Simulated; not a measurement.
# As_O (−1) in a 80-atom cell of Al2O3 (R-3c)

One charge state (−1) of a substitutional impurity in Al2O3 (R-3c), run in a cell of 80 host atoms with 1 O taken out and 1 As put in.

Method: plane-wave PAW DFT, PBEsol; relaxation and single points of a defect supercell at fixed charge in a uniform background.

**1. The structure**

The cell holds 80 atoms: 32 Al, 47 O and 1 As. Its edges and angles: a = 10.278 Å, b = 10.278 Å, c = 10.278 Å, α = 55.3°, β = 55.3°, γ = 55.3°. It derives from Al2O3 (space group R-3c). Nearest the centre at fractional (0.625, 0.278, 0.472): As49 at 0.00 Å, Al2 at 1.86 Å, Al41 at 1.86 Å, Al53 at 1.97 Å, Al54 at 1.97 Å, O16 at 2.53 Å, O80 at 2.53 Å, O58 at 2.62 Å. The cell carries charge −1.

Screening for the image-charge correction: ε∞ = (3.29, 3.29, 3.26), ε0 = (9.66, 9.66, 11.75), from a response run on this crystal (DFPT, PBEsol) at that run's own cell.

The cell's shortest repeat is 9.5 Å.

**2. Geometry, PBEsol**

Each atom starts 0.05 Å or so off its site in a random direction: a symmetric start keeps its symmetry, and would miss off-centre moves and Jahn–Teller distortions. Forces are taken at one point at (¼, ¼, ¼). The cell holds 1 electron more than the neutral one, with a uniform background that keeps it neutral on the whole.

File qm1.relax/input.yaml:

```yaml
crystal:
  lattice:
    - [4.77330533, 2.75586912, 8.67524507]
    - [-4.77330533, 2.75586912, 8.67524507]
    - [0.0, -5.51173823, 8.67524507]
  atoms:
    - { symbol: Al, position: [0.3239766, 0.3239766, 0.3239766] }
    - { symbol: Al, position: [0.4260234, 0.4260234, 0.4260234] }
    - { symbol: Al, position: [0.0739766, 0.0739766, 0.0739766] }
    - { symbol: Al, position: [0.1760234, 0.1760234, 0.1760234] }
    - { symbol: O, position: [0.22208415, 0.02791585, 0.375] }
    - { symbol: O, position: [0.47208415, 0.125, 0.27791585] }
    - { symbol: O, position: [0.02791585, 0.375, 0.22208415] }
    - { symbol: O, position: [0.375, 0.22208415, 0.02791585] }
    - { symbol: O, position: [0.125, 0.27791585, 0.47208415] }
    - { symbol: O, position: [0.27791585, 0.47208415, 0.125] }
    - { symbol: Al, position: [0.3239766, 0.3239766, 0.8239766] }
    - { symbol: Al, position: [0.4260234, 0.4260234, 0.9260234] }
    - { symbol: Al, position: [0.0739766, 0.0739766, 0.5739766] }
    - { symbol: Al, position: [0.1760234, 0.1760234, 0.6760234] }
    - { symbol: O, position: [0.22208415, 0.02791585, 0.875] }
    - { symbol: O, position: [0.47208415, 0.125, 0.77791585] }
    - { symbol: O, position: [0.02791585, 0.375, 0.72208415] }
    - { symbol: O, position: [0.375, 0.22208415, 0.52791585] }
    - { symbol: O, position: [0.125, 0.27791585, 0.97208415] }
    - { symbol: O, position: [0.27791585, 0.47208415, 0.625] }
    - { symbol: Al, position: [0.3239766, 0.8239766, 0.3239766] }
    - { symbol: Al, position: [0.4260234, 0.9260234, 0.4260234] }
    - { symbol: Al, position: [0.0739766, 0.5739766, 0.0739766] }
    - { symbol: Al, position: [0.1760234, 0.6760234, 0.1760234] }
    - { symbol: O, position: [0.22208415, 0.52791585, 0.375] }
    - { symbol: O, position: [0.47208415, 0.625, 0.27791585] }
    - { symbol: O, position: [0.02791585, 0.875, 0.22208415] }
    - { symbol: O, position: [0.375, 0.72208415, 0.02791585] }
    - { symbol: O, position: [0.125, 0.77791585, 0.47208415] }
    - { symbol: O, position: [0.27791585, 0.97208415, 0.125] }
    - { symbol: Al, position: [0.3239766, 0.8239766, 0.8239766] }
    - { symbol: Al, position: [0.4260234, 0.9260234, 0.9260234] }
    - { symbol: Al, position: [0.0739766, 0.5739766, 0.5739766] }
    - { symbol: Al, position: [0.1760234, 0.6760234, 0.6760234] }
    - { symbol: O, position: [0.22208415, 0.52791585, 0.875] }
    - { symbol: O, position: [0.47208415, 0.625, 0.77791585] }
    - { symbol: O, position: [0.02791585, 0.875, 0.72208415] }
    - { symbol: O, position: [0.375, 0.72208415, 0.52791585] }
    - { symbol: O, position: [0.125, 0.77791585, 0.97208415] }
    - { symbol: O, position: [0.27791585, 0.97208415, 0.625] }
    - { symbol: Al, position: [0.8239766, 0.3239766, 0.3239766] }
    - { symbol: Al, position: [0.9260234, 0.4260234, 0.4260234] }
    - { symbol: Al, position: [0.5739766, 0.0739766, 0.0739766] }
    - { symbol: Al, position: [0.6760234, 0.1760234, 0.1760234] }
    - { symbol: O, position: [0.72208415, 0.02791585, 0.375] }
    - { symbol: O, position: [0.97208415, 0.125, 0.27791585] }
    - { symbol: O, position: [0.52791585, 0.375, 0.22208415] }
    - { symbol: O, position: [0.875, 0.22208415, 0.02791585] }
    - { symbol: As, position: [0.625, 0.27791585, 0.47208415] }
    - { symbol: O, position: [0.77791585, 0.47208415, 0.125] }
    - { symbol: Al, position: [0.8239766, 0.3239766, 0.8239766] }
    - { symbol: Al, position: [0.9260234, 0.4260234, 0.9260234] }
    - { symbol: Al, position: [0.5739766, 0.0739766, 0.5739766] }
    - { symbol: Al, position: [0.6760234, 0.1760234, 0.6760234] }
    - { symbol: O, position: [0.72208415, 0.02791585, 0.875] }
    - { symbol: O, position: [0.97208415, 0.125, 0.77791585] }
    - { symbol: O, position: [0.52791585, 0.375, 0.72208415] }
    - { symbol: O, position: [0.875, 0.22208415, 0.52791585] }
    - { symbol: O, position: [0.625, 0.27791585, 0.97208415] }
    - { symbol: O, position: [0.77791585, 0.47208415, 0.625] }
    - { symbol: Al, position: [0.8239766, 0.8239766, 0.3239766] }
    - { symbol: Al, position: [0.9260234, 0.9260234, 0.4260234] }
    - { symbol: Al, position: [0.5739766, 0.5739766, 0.0739766] }
    - { symbol: Al, position: [0.6760234, 0.6760234, 0.1760234] }
    - { symbol: O, position: [0.72208415, 0.52791585, 0.375] }
    - { symbol: O, position: [0.97208415, 0.625, 0.27791585] }
    - { symbol: O, position: [0.52791585, 0.875, 0.22208415] }
    - { symbol: O, position: [0.875, 0.72208415, 0.02791585] }
    - { symbol: O, position: [0.625, 0.77791585, 0.47208415] }
    - { symbol: O, position: [0.77791585, 0.97208415, 0.125] }
    - { symbol: Al, position: [0.8239766, 0.8239766, 0.8239766] }
    - { symbol: Al, position: [0.9260234, 0.9260234, 0.9260234] }
    - { symbol: Al, position: [0.5739766, 0.5739766, 0.5739766] }
    - { symbol: Al, position: [0.6760234, 0.6760234, 0.6760234] }
    - { symbol: O, position: [0.72208415, 0.52791585, 0.875] }
    - { symbol: O, position: [0.97208415, 0.625, 0.77791585] }
    - { symbol: O, position: [0.52791585, 0.875, 0.72208415] }
    - { symbol: O, position: [0.875, 0.72208415, 0.52791585] }
    - { symbol: O, position: [0.625, 0.77791585, 0.97208415] }
    - { symbol: O, position: [0.77791585, 0.97208415, 0.625] }
  host:
    repeats: [2, 2, 2]
    atoms:
      - { symbol: Al, position: [0.6479532, 0.6479532, 0.6479532] }
      - { symbol: Al, position: [0.8520468, 0.8520468, 0.8520468] }
      # ... 8 more atoms of the perfect host
total_charge: -1
basis:
  ecutwfc: 420
  xc_grid: 2
hamiltonian:
  xc: pbesol
  pseudopotentials: { kind: paw, paw: { folder: soft_1 }, xc_functional: pbe }
kpoints:
  mp_grid: { grid: [1, 1, 1], shift: [0.25, 0.25, 0.25] }
scf:
  occupations: { method: fixed }
  max_iter: 60
output:
  forces: true
  charged_corrections:
    epsilon: [3.29, 3.29, 3.26]
    static_epsilon: [9.66, 9.66, 11.75]
    defect_position: [0.625, 0.277916, 0.472084]
relax:
  f_tol: 0.02
  max_steps: 80
  random_displacement: { amplitude: 0.05, seed: 9608 }
checkpoint:
  write: "../qm1.relax.run"
  compress: false
  write_wavefunctions: true
  write_every: 100000
```

The run is started by

```
dft run input.yaml --threads 4 --pin off --max-ram 7536MiB --backend cpu --events-out ev --progress --plain --runs-dir out
```

Numbers of over 12 decimals in the logs are rounded to 6 here.

What it wrote:

```text
[... repeated set-up lines and file paths are left out, and long positions are rounded to six places ...]
Engine: dft, aarch64-unknown-linux-gnu
Pseudopotentials: kind: paw
Pseudopotential: Al, paw, valence charge 3, recommended cutoff 420 eV (normal), soft_1/Al.paw
Pseudopotential: O, paw, valence charge 6, recommended cutoff 420 eV (normal), soft_1/O.paw
Pseudopotential: As, paw, valence charge 15, recommended cutoff 420 eV (normal), soft_1/As.paw
Functional definition: PBEsol
  exchange = pbesol_x
  correlation = pbesol_c
Crystal: 80 atoms, lattice volume = 684.717 Å³
Basis set: ecut = 420 eV, 13355 PW (Γ), exchange–correlation on 144×144×144 points (8 copies of the dense FFT grid, shifted against one another)
Bands: 277, of which v1, the nominal top of the filled ones, is band 197 counted from 1 (196 counted from 0)
Symmetry: 1 space group operations
k-points: 1
Non-local potential: Al, projectors of the file, l = 0: 2, l = 1: 2, l = 2: 1
Non-local potential: O, projectors of the file, l = 0: 2, l = 1: 2, l = 2: 1
Non-local potential: As, projectors of the file, l = 0: 2, l = 1: 2, l = 2: 3, l = 3: 1
PAW form: soft (Blöchl's): semilocal exchange-correlation on the pseudo side does not see the compensation charge
PAW frozen core: Al, regenerated for the run's functional, and the local potential with it (the file was generated under x = pbe(κ = 0.804, μ = 0.219515), c = pbe(β = 0.066725))
PAW frozen core: O, regenerated for the run's functional, and the local potential with it (the file was generated under x = pbe(κ = 0.804, μ = 0.219515), c = pbe(β = 0.066725))
PAW frozen core: As, regenerated for the run's functional, and the local potential with it (the file was generated under x = pbe(κ = 0.804, μ = 0.219515), c = pbe(β = 0.066725))
PAW one-centre angular grid: Al, 110 points (default); XC on 64 Gauss nodes
PAW one-centre angular grid: O, 110 points (default); XC on 64 Gauss nodes
PAW one-centre angular grid: As, 590 points (default); XC on 64 Gauss nodes
Initial density: superposition of atomic densities (chi_scale 0.1, normalization cell, long waves kept (reshape's long-wave potential 0.71 eV rms))
Initial wavefunctions: pseudopotential atomic-orbital guess
Functional: x = pbesol(κ = 0.804, μ = 0.123457), c = pbesol(β = 0.046)
SCF iter   1: F=—  HF=-48089.841964 eV  |F-HF|=—  |Δ(HF+E_count)|=         —  Δρ=1.10e-1  dr2=1.06e2  ethr=3.10e-3  ⟨swp⟩=5.0  Hψ=857  notcnv=0  defer=75
preconditioner: auto → Resta (q_TF=auto, 2.488 Å⁻¹)  ε∞=3.4  [insulator: Δε(μ)=5.912 eV  Ē_g=18.031 eV  n_scr=174 (ndim 8)  ℏωp=27.8 eV  f_vac=0.000  ε∞_Penn≈3.4]
SCF iter   2: F=—  HF=-48060.468061 eV  |F-HF|=—  |Δ(HF+E_count)|=    2.94e1  Δρ=4.27e-2  dr2=1.59e1  ethr=3.10e-3  ⟨swp⟩=4.0  Hψ=500  notcnv=0  defer=76
SCF iter   3: F=—  HF=-48055.464363 eV  |F-HF|=—  |Δ(HF+E_count)|=    5.00e0  Δρ=1.71e-2  dr2=2.31e0  ethr=3.10e-3  ⟨swp⟩=2.0  Hψ=488  notcnv=0  defer=78
SCF iter   4: F=—  HF=-48054.836309 eV  |F-HF|=—  |Δ(HF+E_count)|=   6.28e-1  Δρ=3.68e-3  dr2=6.54e-2  ethr=5.87e-4  ⟨swp⟩=2.0  Hψ=488  notcnv=0  defer=78
SCF iter   5: F=—  HF=-48054.844601 eV  |F-HF|=—  |Δ(HF+E_count)|=   8.29e-3  Δρ=1.64e-3  dr2=1.26e-2  ethr=1.66e-5  ⟨swp⟩=3.0  Hψ=485  notcnv=0  defer=78
SCF iter   6: F=—  HF=-48054.840477 eV  |F-HF|=—  |Δ(HF+E_count)|=   4.12e-3  Δρ=3.49e-4  dr2=7.46e-4  ethr=3.19e-6  ⟨swp⟩=2.0  Hψ=402  notcnv=0  defer=78
SCF iter   7: F=—  HF=-48054.840997 eV  |F-HF|=—  |Δ(HF+E_count)|=   5.20e-4  Δρ=9.63e-5  dr2=5.63e-5  ethr=1.89e-7  ⟨swp⟩=2.0  Hψ=400  notcnv=0  defer=78
SCF iter   8: F=—  HF=-48054.841023 eV  |F-HF|=—  |Δ(HF+E_count)|=   2.61e-5  Δρ=7.03e-5  dr2=2.48e-5  ethr=2.54e-9  ⟨swp⟩=4.0  Hψ=872  notcnv=0
SCF iter   9: F=-48054.841013 eV  HF=-48054.841013 eV  |F-HF|=5.76e-8  |Δ(HF+E_count)|=   9.58e-6  Δρ=1.14e-5  dr2=7.88e-7  ethr=2.54e-9  ⟨swp⟩=2.0  Hψ=878  notcnv=0
SCF 1 converged in 9 iterations: F = -48054.841013 eV  dr2 = 7.88e-7
  greatest PAW one-centre occupation: 0.999 electrons in one spin orbital (limit 2), on the As atom at site 48 (counted from 0), in its partial waves of l = 2
relax step   1: F+E_penalty+E_count = -48054.84101338 eV  Δ(F+E_penalty+E_count) = +0.000e0 eV  max|allowed force component| = 1.405e1 eV/Å  Δτ_max = 0.0000 Å  (9 SCF iters, dr2 threshold 1.00e-5 eV, accepted)
[... the SCF cycles and remarks between the steps are left out from here to the last step ...]
relax step   2: F+E_penalty+E_count = -48060.11011859 eV  Δ(F+E_penalty+E_count) = -5.269e0 eV  max|allowed force component| = 4.165e0 eV/Å  Δτ_max = 0.1997 Å  (6 SCF iters, dr2 threshold 1.00e-4 eV, accepted)
relax step   3: F+E_penalty+E_count = -48062.31050387 eV  Δ(F+E_penalty+E_count) = -2.200e0 eV  max|allowed force component| = 8.268e-1 eV/Å  Δτ_max = 0.2000 Å  (6 SCF iters, dr2 threshold 1.00e-4 eV, accepted)
relax step   4: F+E_penalty+E_count = -48062.40264047 eV  Δ(F+E_penalty+E_count) = -9.214e-2 eV  max|allowed force component| = 2.099e-1 eV/Å  Δτ_max = 0.0862 Å  (5 SCF iters, dr2 threshold 4.27e-5 eV, accepted)
relax step   5: F+E_penalty+E_count = -48062.40661117 eV  Δ(F+E_penalty+E_count) = -3.971e-3 eV  max|allowed force component| = 2.737e-2 eV/Å  Δτ_max = 0.0129 Å  (5 SCF iters, dr2 threshold 2.75e-6 eV, accepted)
SCF iter   1: F=—  HF=-48062.406395 eV  |F-HF|=—  |Δ(HF+E_count)|=         —  Δρ=1.50e-4  dr2=1.76e-4  ethr=2.04e-7  ⟨swp⟩=4.0  Hψ=543  notcnv=0  defer=78
SCF iter   2: F=—  HF=-48062.406358 eV  |F-HF|=—  |Δ(HF+E_count)|=   3.70e-5  Δρ=6.60e-5  dr2=3.16e-5  ethr=4.47e-8  ⟨swp⟩=2.0  Hψ=482  notcnv=0  defer=78
SCF iter   3: F=—  HF=-48062.406805 eV  |F-HF|=—  |Δ(HF+E_count)|=   4.47e-4  Δρ=2.01e-5  dr2=2.03e-6  ethr=8.02e-9  ⟨swp⟩=2.0  Hψ=400  notcnv=0  defer=74
SCF iter   4: F=—  HF=-48062.406805 eV  |F-HF|=—  |Δ(HF+E_count)|=   1.06e-7  Δρ=9.61e-6  dr2=4.34e-7  ethr=5.16e-10  ⟨swp⟩=2.0  Hψ=400  notcnv=0  defer=74
SCF iter   5: F=-48062.406805 eV  HF=-48062.406805 eV  |F-HF|=2.09e-9  |Δ(HF+E_count)|=   9.26e-8  Δρ=1.32e-6  dr2=9.45e-9  ethr=2.54e-11  ⟨swp⟩=4.0  Hψ=820  notcnv=0
SCF 6 converged in 5 iterations: F = -48062.406805 eV  dr2 = 9.45e-9
relax step   6: F+E_penalty+E_count = -48062.40680524 eV  Δ(F+E_penalty+E_count) = -1.941e-4 eV  max|allowed force component| = 2.890e-3 eV/Å  Δτ_max = 0.0022 Å  (5 SCF iters, accepted)
NSCF: frozen V_eff on 1 k-points
the band table was solved once a step of the walk had ended and its energy, with any forces and stress, was formed, with the checks that follow a solve (1395 applications of the Hamiltonian). They found nothing against the state; [...]
SCF converged after 5 iterations
Free energy (F): -48062.406805 eV
Harris-Foulkes:  -48062.406805 eV  (|F-HF|=2.09e-9)
Internal energy: -48062.406805 eV  (E = F + TS)
E sigma→0 (E₀):  -48062.406805 eV
Fermi energy:    11.035120 eV
--- Per-component energies (eV) ---
  E_band       = 355.918404
  E_kinetic    = 9072.669765
  E_local      = -17296.803786  (includes V_loc(G=0)·N_el)
  E_nonlocal   = 2394.493739
  E_hartree    = 6955.892593
  E_xc         = -4701.304651
  E_vxc        = -5425.481352  (∫ρ·V_xc dr)
  E_paw        = -23998.698739  (= ΣΔE_a)
  E_vpaw       = -2300.781225  (= ΣTr[D̂ρ^β])
  E_aug_tail   = 0.037296  (compensation charges beyond the density's cutoff)
  E_ewald      = -20491.930435
  E_core_change = 3.237412  (= ΣΔE_core)
  E_smearing   = -0.000000  (= −TS)
  E_closure    = 0.000000  (closes the sum)
  E_deformation_potential = -18.890637  (in the stress; not in F)
  Σ components = -48062.406805   (vs F -48062.406805, Δ=0.00e0)
--- Forces (eV/Å), atoms counted from 1 ---
  atom   1  Al     0.00056184    -0.00022736     0.00073205
  atom   2  Al    -0.00019052     0.00034403     0.00031096
  [... 13 atoms left out ...]
  atom  16  O     -0.00079092     0.00099529     0.00027652
  [... 1 atom left out ...]
  atom  18  O     -0.00089196     0.00045549    -0.00022596
  [... 22 atoms left out ...]
  atom  41  Al    -0.00036723    -0.00026837     0.00045166
  [... 3 atoms left out ...]
  atom  45  O     -0.00061785     0.00087413    -0.00001146
  [... 3 atoms left out ...]
  atom  49  As    -0.00055951     0.00176726    -0.00016447
  [... 3 atoms left out ...]
  atom  53  Al     0.00001404    -0.00175657    -0.00288978
  atom  54  Al     0.00129727    -0.00173183     0.00281128
  [... 3 atoms left out ...]
  atom  58  O     -0.00021914     0.00094379    -0.00046472
  [... 21 atoms left out ...]
  atom  80  O     -0.00083411     0.00088154     0.00058079
  max |Σ_I F_I| component: 6.14e-5 eV/Å
--- Charged-cell corrections in eV (Makov–Payne, q = -1.000 e, ε = [9.660, 9.660, 11.750]) ---
  F (periodic)     = -48062.406805  (uncorrected; the corrections below are reported, never added to it)
  E_corr1          = +0.228800  (monopole, q²α_M/2ε̄L, of the cell on which ε is isotropic)
  F Makov-Payne    = -48062.178006  (F + E_corr1; no measured alignment; for a localised charge, not one spread in a band: unchecked)
  no potential alignment in this run, which stands beside a crystal: run the host's input off dft write-host-input, and read the two finished runs by dft place-levels (neither reads a slab, a wire or a sheet, whose cell leaves a vacuum)
--- Band table (eV) ---
  k-point 0: bands = ["-21.8332", "-21.8199", "-21.7666", "-21.7519", [... 269 left out ...] "20.7291", "20.7716", "20.7936", "20.8577"]
--- Relaxed structure (6 steps of the walk, 6 accepted, 0 SCFs on fresh bases) ---
  F+E_penalty+E_count = -48062.40680524 eV   max|allowed force component| = 2.890e-3 eV/Å
  atoms:
    - { symbol: Al, position: [0.323283, 0.320794, 0.324447] }
    - { symbol: Al, position: [0.389910, 0.460386, 0.419035] }
    [... 13 atoms left out ...]
    - { symbol: O, position: [0.464832, 0.117357, 0.790898] }
    [... 1 atom left out ...]
    - { symbol: O, position: [0.361560, 0.219704, 0.529749] }
    [... 22 atoms left out ...]
    - { symbol: Al, position: [0.860716, 0.331139, 0.289746] }
    [... 3 atoms left out ...]
    - { symbol: O, position: [0.722396, 0.016774, 0.376748] }
    [... 3 atoms left out ...]
    - { symbol: As, position: [0.625309, 0.295003, 0.455194] }
    [... 3 atoms left out ...]
    - { symbol: Al, position: [0.560640, 0.068213, 0.581021] }
    - { symbol: Al, position: [0.689997, 0.169158, 0.681967] }
    [... 3 atoms left out ...]
    - { symbol: O, position: [0.889062, 0.220422, 0.530491] }
    [... 21 atoms left out ...]
    - { symbol: O, position: [0.785782, 0.959270, 0.632823] }
```

The job ended after 93 s (4 threads of Arm Neoverse N1, shared host; peak memory 1.4 GiB; 5.8 min of CPU time).

The steps of the relaxation:

```
step  energy less that of the first step (eV)  largest force component (eV/Å)
   1                                   0.0000                         14.0534
   2                                  -5.2691                          4.1649
   3                                  -7.4695                          0.8268
   4                                  -7.5616                          0.2099
   5                                  -7.5656                          0.0274
   6                                  -7.5658                          0.0029
```

The atoms that moved most (Å, from the sites as typed, ahead of the random displacement, the mean shift of all atoms taken out):

```
atom      dx      dy      dz  length
Al41   0.143   0.305   0.080   0.346
 Al2  -0.335   0.029  -0.080   0.346
 O65   0.005   0.118   0.122   0.170
 O47  -0.105   0.055  -0.122   0.170
 O50  -0.018   0.149   0.047   0.157
 O26  -0.120   0.090  -0.047   0.157
As49  -0.079   0.136   0.000   0.157
Al54   0.101  -0.018   0.109   0.150
```

The largest force component ends at 0.0029 eV/Å, within the tolerance of 0.02 eV/Å. The energy fell by 7.57 eV, counted from the randomly displaced start.

Neighbours of As49 at the end:

```
atom  distance (Å)
 Al2         2.123
Al41         2.123
Al54         2.214
Al53         2.214
 O16         2.783
 O80         2.784
 O65         2.799
 O47         2.800
 O58         2.808
 O18         2.808
```

(Continued in part 2 of 2.)

[Logs are printed without paths, hosts, clocks, repeated set-up lines and the standing remarks that a program may print on its own settings, such as how far it seeks lower states.]

[Hosts, paths, dates, database ids (printed as entryN), source tags and the programs' standing remarks are cut or masked in the printed files.]

[A defect's name tells the site on which it was built; relaxed atoms can leave that site.]

[For some hosts the program warned that the k-mesh of the response run may be too coarse for force constants and the static dielectric constant; such warnings are not shown here.]
